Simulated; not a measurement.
# Collinear magnetic orders of CoPd, part 2 of 2

Wanted: the moments of CoPd and the energy of each order that was tried.

Plane-wave spin-polarised DFT; first run at PBEsol; each input names its own settings.

So far, largest site moment (μB): step 2 (run 1 (ferro +)) 1.97; step 3 (order 2, typed as antiferro q=(0,1/2,1/2) +−) 1.70.

**4. Run 3 (antiferro q=(0,0,1/2) +−)**

Level of this step: PBEsol; plane-wave spin-polarised DFT, collinear, PAW, self-consistent single point; PAW set soft_1.

A self-consistent run from these starting moments shows which magnetic state they lead to.

The cell is doubled to 4 atoms to hold this order.

This run holds the same structure in another cell (b 9.133 → 4.567 Å, c 8.727 → 9.133 Å, α 17.1 → 34.3°, β 30.2 → 34.3°).

File input.yaml:

```yaml
crystal:
  lattice:
    - [1.3459330638, 0.7770748167, 4.2939193827]
    - [-1.3459330638, 0.7770748167, 4.2939193827]
    - [0.0, -3.1082992668, 8.5878387654]
  atoms:
    - { symbol: Co, position: [0.0, 0.0, 0.0], spin: 2.0 }
    - { symbol: Co, position: [0.0, 0.0, 0.5], spin: -2.0 }
    - { symbol: Pd, position: [0.5, 0.5, 0.25] }
    - { symbol: Pd, position: [0.5, 0.5, 0.75] }
magnetization:
  spin_polarized: true
kpoints:
  mp_grid: { grid: [18, 18, 9] }
hamiltonian:
  xc: pbesol
  pseudopotentials: { kind: paw, paw: { folder: soft_1 }, xc_functional: pbe }
scf:
  occupations: { method: fermi_dirac, width: 0.1 }
  lower_state_search: "off"
checkpoint:
  write: ground.run
  compress: false
  write_wavefunctions: false
  write_every: 100000
```

Run with:

```
dft run input.yaml --threads 4 --pin off --max-ram 8192MiB --backend cpu --events-out ev --progress --plain --runs-dir out
```

Numbers of over 12 decimals in the logs are rounded to 6 here.

What it wrote:

```text
[...]
Crystal: 4 atoms, lattice volume = 53.892 Å³
Basis set: ecut = 420 eV, 1055 PW (Γ), FFT grids on a1−a2, a2, −a1−a2+a3
Bands: 45, of which v1, the nominal top of the filled ones, is band 35 counted from 1 (34 counted from 0)
Symmetry: 4 space group operations
[...]
k-points: 775 of 2916
[...]
Starting moments: Σ|m| = 4 μB on 2 of 4 sites
[...]
Absolute magnetization: 3.7425 μB (∫|ρ↑−ρ↓|, with the PAW one-centre terms)
[...]
Per-site moments (μB) at R_I (Å): [(1.774159, 1.093305), (-1.774159, 1.093305), (-6.092619017600918e-17, 1.093305), (6.973670505645563e-17, 1.093305)]
Free energy (F): -23998.543693 eV
[...]
Internal energy: -23998.297262 eV  (E = F + TS)
E sigma→0 (E₀):  -23998.420478 eV
Entropy (-TS):   -0.246431 eV (-61.608 meV/atom)
Fermi energy:    18.227131 eV
[...]
[key lines of the parts left out:]
SCF converged after 20 iterations
Magnetization: 0.0000 μB (35.0000 up, 35.0000 down)
```

Wall time 36 s (4 threads of Arm Neoverse V2, shared host); peak memory 2 GiB; 2.3 min of CPU time.

Site moment by atom:

| atom | site moment (μB) |
| --- | --- |
| Co1 | 1.77 |
| Co2 | -1.77 |
| Pd3 | 0.00 |
| Pd4 | 0.00 |

The run ends antiferromagnetic, with moments up to 1.77 μB, 98.6 meV an atom above the first run in free energy.

**5. Run 4 (antiferro q=(1/2,1/2,1/2) +−)**

This order needs a doubled cell of 4 atoms.

This run holds the same structure in another cell (a 4.567 → 9.133 Å, b 4.567 → 8.727 Å, c 9.133 → 8.727 Å, α 34.3 → 17.7°, β 34.3 → 17.1°, γ 34.3 → 17.1°).

input.yaml, the sections that differ from step 4:

```yaml
crystal:
  lattice:
    - [2.6918661276, 1.5541496334, 8.5878387654]
    - [0.0, 1.5541496334, 8.5878387654]
    - [1.3459330638, -0.7770748167, 8.5878387654]
  atoms:
    - { symbol: Co, position: [0.0, 0.0, 0.0], spin: 2.0 }
    - { symbol: Co, position: [0.5, 0.0, 0.0], spin: -2.0 }
    - { symbol: Pd, position: [0.75, 0.5, 0.5] }
    - { symbol: Pd, position: [0.25, 0.5, 0.5] }
kpoints:
  mp_grid: { grid: [9, 18, 18] }
# magnetization, hamiltonian, scf, checkpoint: as in step 4
```

What it wrote:

```text
[...]
Crystal: 4 atoms, lattice volume = 53.892 Å³
Basis set: ecut = 420 eV, 1067 PW (Γ), FFT grids on a1−a3, a2−a3, a3
Bands: 45, of which v1, the nominal top of the filled ones, is band 35 counted from 1 (34 counted from 0)
Symmetry: 12 space group operations
[...]
k-points: 290 of 2916
[...]
Starting moments: Σ|m| = 4 μB on 2 of 4 sites
[...]
Absolute magnetization: 4.0662 μB (∫|ρ↑−ρ↓|, with the PAW one-centre terms)
[...]
Per-site moments (μB) at R_I (Å): [(1.927736, 1.093305), (-1.927736, 1.093305), (-6.356395728436321e-16, 1.093305), (-7.597808906926911e-16, 1.093305)]
Free energy (F): -23998.779102 eV
[...]
Internal energy: -23998.562734 eV  (E = F + TS)
E sigma→0 (E₀):  -23998.670918 eV
Entropy (-TS):   -0.216368 eV (-54.092 meV/atom)
Fermi energy:    18.251328 eV
[...]
[key lines of the parts left out:]
SCF converged after 18 iterations
Magnetization: 0.0000 μB (35.0000 up, 35.0000 down)
```

Wall time 14 s (4 threads); peak memory 0.94 GiB.

The run ends antiferromagnetic, with moments up to 1.93 μB, 39.8 meV an atom above the first run in free energy.

**6. Energies of the orders**

Lowest of the starts tried; no proof of the ground state. Ranking, by row:

| typed order | final state | order kept | energy over the lowest (meV an atom) | energy (meV a magnetic atom) | largest moment (μB) | net moment (μB a cell) | atoms |
| --- | --- | --- | --- | --- | --- | --- | --- |
| ferro + | ferromagnetic | yes | 0 | 0 | 1.974 | 2.194 | 2 |
| antiferro q=(1/2,1/2,1/2) +- | antiferromagnetic | yes | 39.76 | 79.51 | 1.928 | 0 | 4 |
| antiferro q=(0,0,1/2) +- | antiferromagnetic | yes | 98.61 | 197.2 | 1.774 | 0 | 4 |
| antiferro q=(0,1/2,1/2) +- | antiferromagnetic | yes | 122.7 | 245.4 | 1.703 | 0 | 4 |

**7. Check by the couplings**

Couplings from a run on the lowest state (constrained moments), the nearest shells, then any above a tenth of the largest J:

| pair | distance (Å) | mean J (meV) | range within the shell (meV) |
| --- | --- | --- | --- |
| Co–Co | 2.69 | 21.7 | 0 |
| Co–Co | 4.57 | 5.71 | 0 |
| Co–Co | 4.66 | 1.53 | 0 |
| Co–Co | 5.30 | -2.38 | 0 |
| Co–Co | 5.38 | 0.337 | 0 |
| Co–Co | 5.95 | 0.633 | 0 |
| Co–Co | 7.06 | 0.186 | 0 |
| Co–Co | 7.12 | -0.237 | 0 |

With E = −Σ J e·e over ordered pairs, summed pair by pair out to 11.73 Å, the orders cost (meV a magnetic atom):

| typed order | self-consistent | from the couplings |
| --- | --- | --- |
| ferro + | 0.0 | 0.0 |
| antiferro q=(1/2,1/2,1/2) +- | 79.5 | 66.6 |
| antiferro q=(0,0,1/2) +- | 197.2 | 180.5 |
| antiferro q=(0,1/2,1/2) +- | 245.4 | 236.9 |

**8. Outcome**

```yaml
lowest_state_found: ferromagnetic (typed ferro +)
largest_site_moment_in_that_state: 1.97 μB
net_moment_a_cell_in_that_state: 2.19 μB
next_state: antiferromagnetic, 79.5 meV a magnetic atom higher
```

In words: Of the runs that finished, the ferromagnetic state from the start «ferro +» lies lowest, with moments up to 1.97 μB, 80 meV a magnetic atom below the next, an antiferromagnetic state. The couplings rank the orders as the self-consistent runs do; the largest miss is 16.7 meV, on an order at 197 meV. These are free energies at a smearing of 0.1 eV; extrapolated to zero width the step to the next state is 94.3 meV a magnetic atom.

To bear in mind: Only free energies at a smearing of 0.1 eV are compared; with states at the Fermi level the differences shift at zero width. Only 4 distinct end states were reached, which is no proof of the ground state: further patterns and wavevectors are not in the ranking. The cell is a computed entry of a database, at its computed volume; whether it is the phase that this substance takes at low temperature was not checked, so the results belong to this structure alone. The self-consistent state leaves out spin–orbit coupling, though moments sit on 4d or 5d atoms. The program's own search for lower states was off in the run that this rests on.

[Logs and program files are shortened in this print: banners, set-up blocks, solver, clock and traceback lines can be left out without a mark of their own.]

[Logs are printed without paths, hosts, clocks, repeated set-up lines and the standing remarks that a program may print on its own settings, such as how far it seeks lower states.]

[Hosts, paths, dates, database ids (printed as entryN), source tags and the programs' standing remarks are cut or masked in the printed files.]

[Where a cell is said to come from a database of computed structures, the database is the Materials Project.]
